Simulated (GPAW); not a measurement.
# Second-order optical response of MgTe

Aim: the second-order susceptibility of MgTe, which has no centre of inversion.

Program: GPAW 26.7.0. Level of theory: DFT, PBE, plane-wave PAW (GPAW data sets), scalar-relativistic, independent-particle second-harmonic generation. Results are calculated unless marked as measured.

## (1) The starting structure

Symmetry: P6_3mc, No. 186, hexagonal system. Conventional cell: a = 4.520 Å, b = 4.520 Å, c = 7.330 Å, α = 90.00°, β = 90.00°, γ = 120.00°. Nearest to Te lie 4 Mg at 2.74 to 2.82 Å. Nearest to Mg lie 4 Te at 2.74 to 2.82 Å. Farther neighbours and most contacts between anions are not listed.

## (2) Ground state

The self-consistent density comes first; it also tells whether there is a gap, which decides the occupations and the need for a Drude term.

This step: DFT, PBE, plane-wave PAW (GPAW data sets), scalar-relativistic, ground state (GPAW 26.7.0).

gs.py

```python
from ase import Atoms
from ase.dft.bandgap import bandgap
from gpaw import GPAW, PW, FermiDirac

atoms = Atoms(['Te', 'Te', 'Mg', 'Mg'],
              cell=[[4.519999999997, 0.000000000000, 0.000000000000],
                    [-2.259999999998, 3.914434825103, 0.000000000000],
                    [0.000000000000, 0.000000000000, 7.330000000000]],
              scaled_positions=[[0.666666666667, 0.333333333333, 0.885000000000],
                                [0.333333333333, 0.666666666667, 0.385000000000],
                                [0.666666666667, 0.333333333333, 0.500000000000],
                                [0.333333333333, 0.666666666667, 0.000000000000]],
              pbc=[True, True, True])
atoms.calc = GPAW(mode=PW(500), xc='PBE', kpts={'size': (6, 6, 3), 'gamma': True},
                  occupations=FermiDirac(0.05), maxiter=150, txt='gs.txt')
print('energy (eV)', atoms.get_potential_energy())
print('Fermi level (eV)', atoms.calc.get_fermi_level())
print('valence electrons', atoms.calc.get_number_of_electrons())
print('gap (eV)', bandgap(atoms.calc, output=None)[0])
print('direct gap (eV)', bandgap(atoms.calc, direct=True, output=None)[0])
atoms.calc.write('gs.gpw')
```

Command:

```
$ OMP_NUM_THREADS=1 python gs.py
```

Numbers of over 12 decimals in the logs are rounded to 6 here.

The program printed:

```text
__  _  _
 | _ |_)|_||  |
 |__||  | ||/\| - 26.7.0

Versions:
  Python: 3.12.14
  ASE:    3.29.0
  Numpy:  2.5.5
  Scipy:  1.18.1
  Libxc:  7.0.0

Input parameters:
  mode=PW(ecut=500.0),
  kpts=MonkhorstPack(size=(6, 6, 3), gamma=True),
  maxiter=150,
  occupations=Occupations(name='fermi-dirac', width=0.05, fixmagmom=False),
  xc=XC(name='PBE')

Diagonalizing LCAO Hamiltonian
Converting LCAO to pw mode

            Te
[...]
|          8 |        -7.937 |     2.000 |
|          9 |        -7.279 |     2.000 |
[...]
|         22 |         8.683 |     0.000 |
|         23 |         9.732 |     0.000 |

Gap: 2.573 eV
Transition (v -> c):
  (s=0, k=0, n=15, [0.00, 0.00, 0.00]) -> (s=0, k=0, n=16, [0.00, 0.00, 0.00])
No difference between direct/indirect transitions

--- standard output ---
energy (eV) -13.087571
Fermi level (eV) 3.483425
valence electrons 32.0
gap (eV) 2.573084
direct gap (eV) 2.573084
[key lines of the parts left out:]
Converged in 9 steps
Free energy:     -13.087571
dipole moment: (-0.000064, -0.000111, -4.149761)  # |e|*Ang
```

It took 22 s on 1 thread of Arm Neoverse V1, shared host; peak memory 0.19 GiB.

Numbers from this step:

```
energy                 : -13.09 eV
Fermi energy           : 3.483 eV
gap on the k-mesh      : 2.573 eV
direct gap on the mesh : 2.573 eV
electrons              : 32
```

There is a gap, 2.57 eV on this mesh (points off the mesh can give less).

## (3) Momentum matrix elements

Second-order sums need momentum matrix elements between all pairs of bands on a mesh that isn't folded by the point group.

This step: DFT, PBE, plane-wave PAW (GPAW data sets), scalar-relativistic, bands at fixed density, momentum matrix elements (GPAW 26.7.0).

nlo.py

```python
from ase.dft.bandgap import bandgap
from gpaw import GPAW, FermiDirac
from gpaw.nlopt.matrixel import make_nlodata

calc = GPAW('gs.gpw').fixed_density(kpts={'size': (8, 8, 4), 'gamma': False}, nbands=42, convergence={'bands': 36},
                                    occupations=FermiDirac(0.001), symmetry={'point_group': False, 'time_reversal': True}, txt='nlo.txt')
print('gap (eV)', bandgap(calc, output=None)[0])
print('direct gap (eV)', bandgap(calc, direct=True, output=None)[0])
print('top band over the Fermi level (eV)', min(calc.get_eigenvalues(kpt=k)[35] for k in range(len(calc.get_ibz_k_points()))) - calc.get_fermi_level())
calc.write('nlo.gpw', mode='all')
make_nlodata('nlo.gpw', ni=4, nf=36).write('mml.npz')
```

Command:

```
$ OMP_NUM_THREADS=1 python nlo.py
```

The program printed:

```text
Diagonalizing LCAO Hamiltonian
Converting LCAO to pw mode
convergence criteria:
- Maximum integral of absolute [eigenst]ate change: 4e-08 eV^2 / valence electron
maximum number of iterations: 150

SCF iterations
|iter     |      energy | eigst |  dens |
|iter:   1||             | +2.91 |       |
|iter:   2||             | +1.93 |       |
|iter:   3||             | +1.33 |       |
[...]
|iter:  19||             | -6.68 |       |
|iter:  20||             | -7.18 |       |
|iter:  21||             | -7.52c|       |
SCF steps: 21
  __  _  _
 | _ |_)|_||  |
[...]
Python: 3.12.14
  ASE:    3.29.0
  Numpy:  2.5.5
  Scipy:  1.18.1
  Libxc:  7.0.0

Input parameters:
  mode=PW(ecut=500.0),
  convergence={'bands': 36},
  gpts=array([24, 24, 40]),
  kpts=MonkhorstPack(size=(8, 8, 4), gamma=False),
  maxiter=150,
  nbands=42,
  occupations=Occupations(name='fermi-dirac', width=0.001, fixmagmom=False),
  parallel={},
  symmetry=Symmetry(point_group=False),
  xc=XC(name='PBE')

--- standard output ---
gap (eV) 3.125716
direct gap (eV) 3.125716
top band over the Fermi level (eV) 11.651628
At least 0.01 GB of memory is required on master.
Calculating momentum matrix elements for spin channel 0.
19.983642578125s |----------------------------------------| Time: 9.539s
```

Elapsed: 9.9 min, on 1 thread; peak memory 0.57 GiB.

Numbers from this step:

| Property | Result |
| --- | --- |
| direct gap on the mesh | 3.126 eV |

## (4) Second-harmonic generation

χ(2) couples two photons to one and vanishes in a crystal with a centre of inversion.

This step: DFT, PBE, plane-wave PAW (GPAW data sets), scalar-relativistic, independent-particle second-harmonic generation (GPAW 26.7.0).

shg.py

```python
import numpy as np
from gpaw.mpi import world
from gpaw.nlopt.basic import NLOData
from gpaw.nlopt.shg import get_shg

nlodata = NLOData.load('mml.npz', comm=world)
w = np.linspace(0.05, 6, 121)
for pol in ['xxz', 'zxx', 'zzz']:
    x = get_shg(nlodata, freqs=w, eta=0.05, pol=pol, eshift=0, gauge='lg', out_name=f'shg_{pol}.npy')
    np.savetxt(f'shg_{pol}.txt', np.c_[w, x[1].real * 1e12, x[1].imag * 1e12], fmt='%.5g', header='eV, Re and Im chi(2) in pm/V')
```

Command:

```
$ OMP_NUM_THREADS=1 python shg.py
```

The program printed:

```text

--- standard output ---
Calculating SHG spectrum (in 1 cores).
Calculation in the lg gauge for element xxz.
At least 36.00 MB of memory is required.
50.661316s |----------------------------------------| Time: 24.336s

Calculating SHG spectrum (in 1 cores).
Calculation in the lg gauge for element zxx.
At least 36.00 MB of memory is required.
48.26513671875s |----------------------------------------| Time: 24.190s

Calculating SHG spectrum (in 1 cores).
Calculation in the lg gauge for element zzz.
At least 36.00 MB of memory is required.
48.168762s |----------------------------------------| Time: 24.094s
```

The job ended after 74 s (1 thread; peak memory 0.1 GiB).

Numbers from this step:

- largest chi(2) component at low energy: 24.18 pm/V
- largest chi(2) at a resonance: 367.1 pm/V

Table of |χ(2)(−2ω;ω,ω)| by pump photon energy:

```
pump photon energy (eV)  xxz (pm/V)  zxx (pm/V)  zzz (pm/V)
                    0.2        12.2        13.1        24.5
                    0.4        12.6        13.6        25.6
                    0.6        13.5        14.6        27.5
                    0.8        14.9        16.1        30.7
                    1.0        17.2        18.6        35.9
                    1.2        20.8        22.6        44.6
                    1.4        27.6        30.2        62.3
                    1.6        32.9        43.9        78.7
                    1.8        42.6        47.1         130
                    2.0        81.4        82.4         223
                    2.2         147         134         128
                    2.4         181         135         131
                    2.6        86.4         131         158
                    2.8         171         113         317
                    3.0         149         194         253
                    3.2        90.2         103         192
                    3.4         162        81.9         328
                    3.6        64.3        75.0         169
                    3.8        50.1        80.7         126
                    4.0        65.0        28.7         100
                    4.2        62.9        88.6        58.1
                    4.4        35.3        19.4        27.2
                    4.6        33.2        39.1        70.9
                    4.8        26.0        39.3        37.7
                    5.0        33.3        31.3        29.4
                    5.2        42.7        8.67        26.6
                    5.4        22.0        20.5         104
                    5.6        11.3        34.6        69.5
                    5.8        12.7        28.0        38.6
                    6.0        3.90        17.9        10.2
```

## (5) Shift current

The shift current is the intrinsic part of the bulk photovoltaic effect.

This step: DFT, PBE, plane-wave PAW (GPAW data sets), scalar-relativistic, independent-particle shift current (GPAW 26.7.0).

shift.py

```python
import numpy as np
from gpaw.mpi import world
from gpaw.nlopt.basic import NLOData
from gpaw.nlopt.shift import get_shift

nlodata = NLOData.load('mml.npz', comm=world)
w = np.linspace(0.0, 8, 121)
for pol in ['xxz', 'zxx', 'zzz']:
    x = get_shift(nlodata, freqs=w, eta=0.2, pol=pol, eshift=0, Etol=0.01, out_name=f'shift_{pol}.npy')
    np.savetxt(f'shift_{pol}.txt', np.c_[w, x[1].real * 1e6], fmt='%.5g', header='eV, sigma in uA/V^2')
```

Command:

```
$ OMP_NUM_THREADS=1 python shift.py
```

The program printed:

```text

--- standard output ---
Calculating shift current (in 1 cores).
Calculation for element xxz.
At least 36.00 MB of memory is required.
1.049408s |----------------------------------------| Time: 0.491s

Calculating shift current (in 1 cores).
Calculation for element zxx.
At least 36.00 MB of memory is required.
0.997375s |----------------------------------------| Time: 0.493s

Calculating shift current (in 1 cores).
Calculation for element zzz.
At least 36.00 MB of memory is required.
0.930969s |----------------------------------------| Time: 0.459s
```

The job ended after 2.3 s (1 thread; peak memory 0.1 GiB).

Numbers from this step:

* largest shift conductivity in size: 55.16 uA/V²

The shift-current conductivity by photon energy; values in uA/V²:

```
photon energy (eV)     xxz     zxx     zzz
               0.0       0       0       0
               0.5  0.0515  0.0345  -0.127
               1.0   0.110  0.0729  -0.271
               1.5   0.184   0.120  -0.461
               2.0   0.291   0.188  -0.751
               2.5   0.473   0.308   -1.30
               3.0   0.921   0.784   -3.12
               3.5    2.13    1.06   -7.40
               4.0    4.97  -0.762   -26.7
               4.5    16.0    4.49   -25.8
               5.0    21.1    22.3   -36.0
               5.5    23.7    14.8   -51.4
               6.0    10.2    13.2   -37.2
               6.5    12.9    11.8   -28.5
               7.0    3.17    14.0   -22.7
               7.5    7.17    7.35   -6.03
               8.0    6.89    3.49   -3.31
```

## (6) What came out

| Property | Result |
| --- | --- |
| largest chi(2) component at low energy (second-harmonic generation, zzz) | 24.2 pm/V |
| largest shift conductivity in size (shift current) | 55.2 uA/V² |

The largest component at low energy is 24.2 pm/V; the highest resonance of the components run reaches 367 pm/V on the program's fine grid, a height that hangs on mesh and broadening. Heights and fine structure depend on the k-mesh and the broadening typed. These are independent-particle sums without local fields or excitons, and a gap that is too small makes χ(2) too large. Spin-orbit coupling is left out although heavy atoms are present. Second-order sums converge slowly in k, and this mesh is coarse, so single components can be off by a large factor.

[Machine, clock and banner lines and Python warnings are left out of the logs.]

[Logs are printed without paths, hosts, clocks, repeated set-up lines and the standing remarks that a program may print on its own settings, such as how far it seeks lower states.]

[Hosts, paths, dates, database ids (printed as entryN), source tags and the programs' standing remarks are cut or masked in the printed files.]
